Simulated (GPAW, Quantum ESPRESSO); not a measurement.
# O K-edge XANES of Bi2TeO2 (C2)

Do two independent programs agree on the O K edge of Bi2TeO2 (C2)? The same cell and functional are run with XSpectra and with GPAW.

Main program and level: Quantum ESPRESSO 7.5; core-hole supercells, plane-wave PAW LDA, without spin-orbit coupling (first program; GPAW 26.7.0 follows as the second).

This is a report of a sequence of runs, with most program output left out.

## (1) Set-up

It takes space group Fmm2 (No. 42, orthorhombic). The conventional cell has a = 5.641 Å, b = 12.746 Å, c = 5.641 Å, α = 90.00°, β = 90.00°, γ = 90.00°. Nearest to Bi lie 4 O at 2.34 Å and 4 Te at 3.42 to 3.45 Å. Nearest to Te lie 8 Bi at 3.42 to 3.45 Å. Nearest to O lie 4 Bi at 2.34 Å. Farther neighbours and most contacts between anions are not listed. That group holds within 0.01 Å; judged at 0.001 Å it is C2 (No. 5).

## (2) The field without a hole (Quantum ESPRESSO)

The ground state comes first: it tells whether the system has a gap, which decides how the excited electron is treated.

The PAW data sets are made with ld1.x, with reconstruction data.

Contents of scf.in:

```
&control
   calculation='scf', prefix='x', pseudo_dir='../pp', outdir='tmp', tprnfor=.true.
/
&system
   ibrav=0, nat=5, ntyp=4, nbnd=29
   ecutwfc=50, ecutrho=510
   occupations='smearing', smearing='mv', degauss=0.015
/
&electrons
   conv_thr=5.0e-08, electron_maxstep=120
   mixing_beta=0.5
/
ATOMIC_SPECIES
Bi 1.0 Bi.lda-dn-kjpaw.UPF
Te 1.0 Te.lda-n-kjpaw.UPF
O3 1.0 O.lda-n-kjpaw.UPF
O 1.0 O.lda-n-kjpaw.UPF
CELL_PARAMETERS angstrom
  2.82056338 -2.82048611 0.00000000
  2.82056338 2.82048611 0.00000000
  -2.81149471 0.00000000 6.37278974
ATOMIC_POSITIONS crystal
Bi   0.34474649 0.34671675 0.69213103
Bi   0.65328325 0.65525351 0.30786897
Te   0.99558864 0.00441136 0.00000000
O3   0.24803162 0.75196838 0.50000000
O    0.74818802 0.25181198 0.50000000
K_POINTS automatic
7 7 4 0 0 0
```

Started as:

```sh
$ OMP_NUM_THREADS=1 mpirun --oversubscribe --bind-to none -np 4 pw.x -nk 4 -in scf.in > scf.out
```

It took 36 s on 4 MPI ranks of Arm Neoverse V2, shared host; peak memory 0.25 GiB.

Absorbing atoms carry a label of their own (element plus a letter or digit), as the spectrum program needs them as separate species.

The mesh shows no gap, so the system is treated as a metal and the core electron is put at the Fermi level (neutral cell).

## (3) Spectrum without a core hole, O atom 4 (Quantum ESPRESSO)

This cheap baseline ignores the attraction of the hole: it shows the absorber's empty states as they are in the ground state.

The absorber has 4 Bi at 2.34 Å (tetrahedral, site symmetry 2).

Contents of xspectra.in:

```
&input_xspectra
   calculation='xanes_dipole', edge='K'
   prefix='x', outdir='tmp', xiabs=3, xe0=10.3541
   xonly_plot=.false., x_save_file='xanes.sav'
   xniter=3000, xcheck_conv=20, xerror=0.005
   xcoordcrys=.false., xepsilon(1)=1, xepsilon(2)=0, xepsilon(3)=0
/
&plot
   xnepoint=413, xemin=-10, xemax=45, terminator=.true., cut_occ_states=.true.
   xgamma=0.4
/
&pseudos
   filecore='../O.wfc'
/
&cut_occ
   cut_desmooth=0.1, cut_stepl=0.05, cut_stepu=0.05, cut_ierror=1e-5
/
8 8 5 0 0 0
```

Started as:

```sh
$ OMP_NUM_THREADS=1 mpirun --oversubscribe --bind-to none -np 4 xspectra.x -nk 4 -in xspectra.in > xspectra.out
```

Wall time 3.8 min (4 MPI ranks); peak memory 0.2 GiB; 15 min of CPU time.

The O K spectrum, O atom 4, no core hole (energy from the energy zero of the input (xe0, at the border of filled and empty states); intensity scaled to a mean of 1 over the first 20 eV; the points at xe0, where the cut of filled states can leave a spike, are interpolated; polarised curves are means over the symmetry-equivalent atoms):

```csv
E (eV),isotropic,ε ∥ x,ε ∥ z
-2.0,0.06,0.07,0.06
-1.0,0.10,0.11,0.10
0.0,0.25,0.26,0.23
1.0,0.79,0.83,0.70
2.0,1.99,1.92,2.16
3.0,2.30,2.32,2.25
4.0,2.51,2.61,2.31
5.0,1.55,1.44,1.78
6.0,0.64,0.53,0.84
7.0,0.44,0.45,0.42
8.0,0.61,0.64,0.54
9.0,0.79,0.83,0.70
10.0,0.96,1.06,0.77
11.0,0.74,0.75,0.70
12.0,0.67,0.73,0.56
13.0,0.52,0.57,0.42
14.0,0.69,0.80,0.47
15.0,1.27,1.47,0.88
16.0,1.08,1.02,1.20
17.0,0.73,0.66,0.89
18.0,0.68,0.60,0.84
19.0,0.60,0.57,0.64
20.0,0.57,0.55,0.60
21.0,0.54,0.50,0.61
22.0,0.56,0.48,0.73
23.0,0.65,0.50,0.94
24.0,0.67,0.55,0.92
25.0,0.85,0.71,1.13
26.0,0.91,0.84,1.05
27.0,0.82,0.85,0.77
28.0,0.85,1.01,0.53
29.0,0.81,1.01,0.42
30.0,0.84,0.95,0.61
31.0,0.82,0.91,0.62
32.0,0.60,0.63,0.53
```

Main maxima below 24 eV (height): 4.2 eV (2.51), 9.9 eV (0.97) and 15.0 eV (1.27). A K edge sees empty p states on the absorber.

## (4) Another broadening

The final state's lifetime shortens with energy, so measured features broaden above the edge; the saved Lanczos coefficients are redrawn with a width that grows.

Contents of xspectra_plot.in:

```
&input_xspectra
   calculation='xanes_dipole', edge='K'
   prefix='x', outdir='tmp', xiabs=3, xe0=10.3541
   xonly_plot=.true., x_save_file='xanes.sav'
   xniter=3000, xcheck_conv=20, xerror=0.005
   xcoordcrys=.false., xepsilon(1)=1, xepsilon(2)=0, xepsilon(3)=0
/
&plot
   xnepoint=413, xemin=-10, xemax=45, terminator=.true., cut_occ_states=.true.
   gamma_mode='variable', gamma_energy(1)=4, gamma_energy(2)=25, gamma_value(1)=0.3, gamma_value(2)=2.5
/
&pseudos
   filecore='../O.wfc'
/
&cut_occ
   cut_desmooth=0.1, cut_stepl=0.05, cut_stepu=0.05, cut_ierror=1e-5
/
8 8 5 0 0 0
```

Started as:

```sh
$ OMP_NUM_THREADS=1 xspectra.x -in xspectra_plot.in > xspectra_plot.out
```

Elapsed: 11 s, on 1 MPI rank; peak memory 0.05 GiB.

With a Lorentzian half width 0.3 eV up to 4 eV, rising linearly to 2.5 eV at 25 eV, the maxima are 4.0 eV (2.64), 9.9 eV (0.84) and 15.2 eV (0.91).

## (5) Supercell without a hole, the energy reference (Quantum ESPRESSO)

The photon energy needs a difference of total energies, so the cell and mesh of the coming hole run are first run without a hole.

Contents of scf.in:

```
&control
   calculation='scf', prefix='x', pseudo_dir='../pp', outdir='tmp', tprnfor=.true.
/
&system
   ibrav=0, nat=10, ntyp=3, nbnd=59
   ecutwfc=50, ecutrho=510
   occupations='smearing', smearing='mv', degauss=0.015
/
&electrons
   conv_thr=1.0e-07, electron_maxstep=120
   mixing_beta=0.5
/
ATOMIC_SPECIES
Bi 1.0 Bi.lda-dn-kjpaw.UPF
Te 1.0 Te.lda-n-kjpaw.UPF
O 1.0 O.lda-n-kjpaw.UPF
CELL_PARAMETERS angstrom
  0.00000000 5.64097222 0.00000000
  -5.64112676 0.00000000 0.00000000
  0.00906866 -2.82048611 6.37278974
ATOMIC_POSITIONS crystal
Bi   0.34705064 0.00033390 0.69213103
Bi   0.84705065 0.50033390 0.69213103
Bi   0.15491962 0.49966610 0.30786897
Bi   0.65491961 0.99966610 0.30786897
Te   0.50441136 0.50000000 0.00000000
Te   0.00441136 0.00000000 0.00000000
O    0.50196838 0.75000000 0.50000000
O    0.00196839 0.25000000 0.50000000
O    0.00181198 0.75000000 0.50000000
O    0.50181198 0.25000000 0.50000000
K_POINTS automatic
5 5 5 0 0 0
```

Started as:

```sh
$ OMP_NUM_THREADS=1 mpirun --oversubscribe --bind-to none -np 4 pw.x -nk 4 -in scf.in > scf.out
```

It took 1.9 min on 4 MPI ranks; peak memory 0.45 GiB.

Reference energy: -2719918.803 eV with the cores included.

## (6) The atom with a core hole (Quantum ESPRESSO)

The final state has one core electron fewer, so a PAW data set is made for an atom with that hole.

Contents of O.lda-n-kjpaw-1sch.ld1.in:

```
&input
   title='O', zed=8., rel=1, iswitch=3, dft='PZ',
   config='1s1 2s2 2p5'
/
&inputp
   file_pseudopw='O.lda-n-kjpaw-1sch.UPF', author='',
   lpaw=.true.,
   pseudotype=3,
   lloc=-1,
   rcloc=1.1,
   which_augfun='PSQ',
   rmatch_augfun_nc=.true.,
   nlcc=.true.,
   new_core_ps=.true.,
   rcore=0.7,
   tm=.true.,
   zval=7,
   lgipaw_reconstruction=.true., use_paw_as_gipaw=.true.
/
4
2S  1  0  2.00  0.00  1.00  1.30  0.0
2S  1  0  0.00  1.00  1.00  1.30  0.0
2P  2  1  5.00  0.00  0.90  1.35  0.0
2P  2  1  0.00  0.05  0.90  1.35  0.0
```

Started as:

```sh
$ ld1.x < O.lda-n-kjpaw-1sch.ld1.in > O.lda-n-kjpaw-1sch.ld1.out
```

Elapsed: 0.61 s, on 1 MPI rank; peak memory 0.12 GiB.

Removing the core electron and adding it to the valence shell costs the free atom 530.6 eV.

## (7) Supercell with XCH, O atom 4 (Quantum ESPRESSO)

The holes are 5.6 Å apart. The excited electron is kept in the cell, where it fills the lowest empty states and screens the hole.

Changes to scf.in since step 5:

```diff
@@ -4,3 +4,3 @@
 &system
-   ibrav=0, nat=10, ntyp=3, nbnd=59
+   ibrav=0, nat=10, ntyp=4, nbnd=60
    ecutwfc=50, ecutrho=510
@@ -15,2 +15,3 @@
 Te 1.0 Te.lda-n-kjpaw.UPF
+O0 1.0 O.lda-n-kjpaw-1sch.UPF
 O 1.0 O.lda-n-kjpaw.UPF
@@ -27,3 +28,3 @@
 Te   0.00441136 0.00000000 0.00000000
-O    0.50196838 0.75000000 0.50000000
+O0   0.50196838 0.75000000 0.50000000
 O    0.00196839 0.25000000 0.50000000
```

Started as:

```sh
$ OMP_NUM_THREADS=1 mpirun --oversubscribe --bind-to none -np 4 pw.x -nk 4 -in scf.in > scf.out
```

The job ended after 2.2 min (4 MPI ranks; peak memory 0.46 GiB).

Energy with the hole: -2719384.767 eV, cores included.

## (8) Spectrum with XCH, O atom 4 (Quantum ESPRESSO)

The Lanczos recursion gives the spectrum without computing empty bands; each polarisation needs a run of its own on the full k mesh. xe0 is set between filled and empty states, and states below it are cut, here at the Fermi level, which holds the excited electron. The file of filecore holds the core orbital, taken from the hole-free data set.

Changes to xspectra.in since step 3:

```diff
@@ -2,3 +2,3 @@
    calculation='xanes_dipole', edge='K'
-   prefix='x', outdir='tmp', xiabs=3, xe0=10.3541
+   prefix='x', outdir='tmp', xiabs=3, xe0=11.1851
    xonly_plot=.false., x_save_file='xanes.sav'
@@ -17,2 +17,2 @@
 /
-8 8 5 0 0 0
+6 5 6 0 0 0
```

xspectra_1.in, as its differences from xspectra.in of step 8:

```diff
@@ -5,3 +5,3 @@
    xniter=3000, xcheck_conv=20, xerror=0.005
-   xcoordcrys=.false., xepsilon(1)=1, xepsilon(2)=0, xepsilon(3)=0
+   xcoordcrys=.false., xepsilon(1)=0, xepsilon(2)=1, xepsilon(3)=0
 /
```

xspectra_2.in, as its differences from xspectra_1.in of step 8:

```diff
@@ -5,3 +5,3 @@
    xniter=3000, xcheck_conv=20, xerror=0.005
-   xcoordcrys=.false., xepsilon(1)=0, xepsilon(2)=1, xepsilon(3)=0
+   xcoordcrys=.false., xepsilon(1)=0, xepsilon(2)=0, xepsilon(3)=1
 /
```

Started as:

```sh
$ OMP_NUM_THREADS=1 mpirun --oversubscribe --bind-to none -np 4 xspectra.x -nk 4 -in xspectra.in > xspectra.out
```

It took 6.3 min on 4 MPI ranks; peak memory 0.33 GiB; 25 min of CPU time.

The O K spectrum, O atom 4, excited-electron core hole (neutral cell) (energy from the energy zero of the input (xe0, at the border of filled and empty states); intensity scaled to a mean of 1 over the first 20 eV; the points at xe0, where the cut of filled states can leave a spike, are interpolated; polarised curves are means over the symmetry-equivalent atoms):

```csv
E (eV),isotropic,ε ∥ x,ε ∥ y,ε ∥ z
-2.0,0.11,0.11,0.11,0.10
-1.0,0.23,0.23,0.24,0.22
0.0,1.08,1.09,1.15,1.00
1.0,2.36,2.36,2.42,2.29
2.0,1.95,2.03,1.96,1.87
3.0,1.79,1.78,1.82,1.78
4.0,0.94,0.80,0.87,1.16
5.0,0.45,0.39,0.39,0.57
6.0,0.39,0.42,0.40,0.36
7.0,0.66,0.72,0.71,0.56
8.0,0.86,0.95,0.90,0.74
9.0,1.06,1.13,1.21,0.85
10.0,0.73,0.76,0.74,0.70
11.0,0.79,0.85,0.87,0.65
12.0,0.61,0.65,0.66,0.51
13.0,0.97,1.18,1.11,0.62
14.0,1.55,1.68,1.69,1.28
15.0,1.08,0.86,0.93,1.46
16.0,0.80,0.71,0.68,1.02
17.0,0.72,0.64,0.65,0.87
18.0,0.68,0.64,0.63,0.77
19.0,0.65,0.62,0.59,0.74
20.0,0.63,0.57,0.57,0.76
21.0,0.74,0.60,0.62,1.01
22.0,0.77,0.64,0.61,1.07
23.0,0.88,0.75,0.76,1.14
24.0,1.11,1.00,1.07,1.25
25.0,1.10,1.14,1.07,1.07
26.0,0.98,1.11,1.10,0.72
27.0,0.99,1.20,1.26,0.51
28.0,0.90,1.15,1.09,0.46
29.0,0.92,0.99,1.03,0.73
30.0,0.80,0.88,0.84,0.69
31.0,0.61,0.62,0.63,0.59
32.0,0.57,0.58,0.58,0.55
```

Main maxima below 24 eV (height): 1.1 eV (2.36), 9.0 eV (1.08), 10.8 eV (0.80) and 13.8 eV (1.58). 

The total-energy difference is 534.03 eV. One term is added: -8.83 eV, since the hole is spin-paired here and a spin-polarised one costs that much less in the free atom (computed apart). The photon energy is then 525.20 eV. The functional leaves an error in such absolute values: in the free atom LDA prices this hole 4.1 eV below PBE (computed apart), and PBE is itself good to a few eV.

## (9) Another broadening

Changes to xspectra_plot.in since step 4:

```diff
@@ -2,3 +2,3 @@
    calculation='xanes_dipole', edge='K'
-   prefix='x', outdir='tmp', xiabs=3, xe0=10.3541
+   prefix='x', outdir='tmp', xiabs=3, xe0=11.1851
    xonly_plot=.true., x_save_file='xanes.sav'
@@ -17,2 +17,2 @@
 /
-8 8 5 0 0 0
+6 5 6 0 0 0
```

Started as:

```sh
$ OMP_NUM_THREADS=1 xspectra.x -in xspectra_plot.in > xspectra_plot.out
```

It took 6.8 s on 1 MPI rank; peak memory 0.05 GiB.

With a Lorentzian half width 0.3 eV up to 4 eV, rising linearly to 2.5 eV at 25 eV, the maxima are 1.1 eV (2.55), 2.3 eV (2.06), 8.8 eV (0.92) and 13.9 eV (1.07).

## (10) The field without a hole (GPAW)

The second program starts from its own ground state, on the same cell and functional.

Contents of scf.py:

```python
import numpy as np
from ase import Atoms
from ase.parallel import parprint, paropen
from gpaw import GPAW, PW, FermiDirac, Mixer, MixerDif, setup_paths
from gpaw.test import gen
setup_paths.insert(0, '.')
gen('O', name='nch1s', xcname='LDA', corehole=(1, 0, 0), write_xml=True)
from gpaw.mpi import world
world.barrier()

atoms = Atoms('Bi2TeO2',
    cell=[[2.82056338, -2.82048611, 0],
     [2.82056338, 2.82048611, 0],
     [-2.81149471, 0, 6.37278974]],
    scaled_positions=[[0.34474649, 0.34671675, 0.69213103],
     [0.65328325, 0.65525351, 0.30786897],
     [0.99558864, 0.00441136, 0],
     [0.24803162, 0.75196838, 0.5],
     [0.74818802, 0.25181198, 0.5]],
    pbc=True)
atoms.calc = calc = GPAW(legacy_gpaw=True, mode=PW(500, force_complex_dtype=True), xc='LDA', setups={3: 'nch1s'},
    kpts={'size': (7, 7, 4), 'gamma': True}, occupations=FermiDirac(0.05),
    charge=0, mixer=Mixer(0.1, 5, 50), maxiter=150,
    convergence={'density': 0.0001, 'eigenstates': 1e-6}, txt='scf.txt')
energy = atoms.get_potential_energy() + calc.get_reference_energy()
ef = calc.get_fermi_level()
out = dict(energy=energy, fermi=ef, forces=atoms.get_forces().tolist())
parprint(f'all-electron energy {energy:.4f} eV, Fermi level {ef:.4f} eV')
ev = np.array([[calc.get_eigenvalues(k, s) for k in range(len(calc.get_ibz_k_points()))] for s in range(calc.get_number_of_spins())])
out['homo'], out['lumo'], out['counts'] = ev[ev < ef].max(), ev[ev > ef].min(), sorted(set((ev < ef).sum((0, 2)).tolist()))
out['filled'] = (ev[:, 0] < ef).sum(1).tolist()
import json
with paropen('out.json', 'w') as f:
    json.dump(out, f)
```

Started as:

```sh
$ OMP_NUM_THREADS=1 mpirun -n 4 gpaw python scf.py
```

The mesh shows no gap, so the system is treated as a metal and the core electron is put at the Fermi level (neutral cell).

## (11) Supercell without a hole, the energy reference (GPAW)

Total energies of two programs can't be mixed, so the cell and mesh of GPAW's hole run get a reference energy of their own.

Changes to scf.py since step 10:

```diff
@@ -10,14 +10,19 @@
 
-atoms = Atoms('Bi2TeO2',
-    cell=[[2.82056338, -2.82048611, 0],
-     [2.82056338, 2.82048611, 0],
-     [-2.81149471, 0, 6.37278974]],
-    scaled_positions=[[0.34474649, 0.34671675, 0.69213103],
-     [0.65328325, 0.65525351, 0.30786897],
-     [0.99558864, 0.00441136, 0],
-     [0.24803162, 0.75196838, 0.5],
-     [0.74818802, 0.25181198, 0.5]],
+atoms = Atoms('Bi4Te2O4',
+    cell=[[0, 5.64097222, 0],
+     [-5.64112676, 0, 0],
+     [0.00906866, -2.82048611, 6.37278974]],
+    scaled_positions=[[0.34705064, 0.0003339, 0.69213103],
+     [0.84705065, 0.5003339, 0.69213103],
+     [0.15491962, 0.4996661, 0.30786897],
+     [0.65491961, 0.9996661, 0.30786897],
+     [0.50441136, 0.5, 0],
+     [0.00441136, 0, 0],
+     [0.50196838, 0.75, 0.5],
+     [0.00196839, 0.25, 0.5],
+     [0.00181198, 0.75, 0.5],
+     [0.50181198, 0.25, 0.5]],
     pbc=True)
-atoms.calc = calc = GPAW(legacy_gpaw=True, mode=PW(500, force_complex_dtype=True), xc='LDA', setups={3: 'nch1s'},
-    kpts={'size': (7, 7, 4), 'gamma': True}, occupations=FermiDirac(0.05),
+atoms.calc = calc = GPAW(legacy_gpaw=True, mode=PW(500, force_complex_dtype=True), xc='LDA', setups={6: 'nch1s'},
+    kpts={'size': (3, 3, 3), 'gamma': True}, occupations=FermiDirac(0.1),
     charge=0, mixer=Mixer(0.1, 5, 50), maxiter=150,
```

Reference energy: -2715600.886 eV with the cores included.

(Continued in part 2 of 2.)

[Logs are printed without paths, hosts, clocks, repeated set-up lines and the standing remarks that a program may print on its own settings, such as how far it seeks lower states.]

[Hosts, paths, dates, database ids (printed as entryN), source tags and the programs' standing remarks are cut or masked in the printed files.]

[Lists of maxima count a maximum above −3 eV only where it reaches 4 % of the highest in the window and stands out from its surroundings by 2 % of it (1.5 % where it reaches 55 %); shoulders and weaker maxima are passed over, and of the rest the first, up to two pre-edge ones and the few strongest are named.]
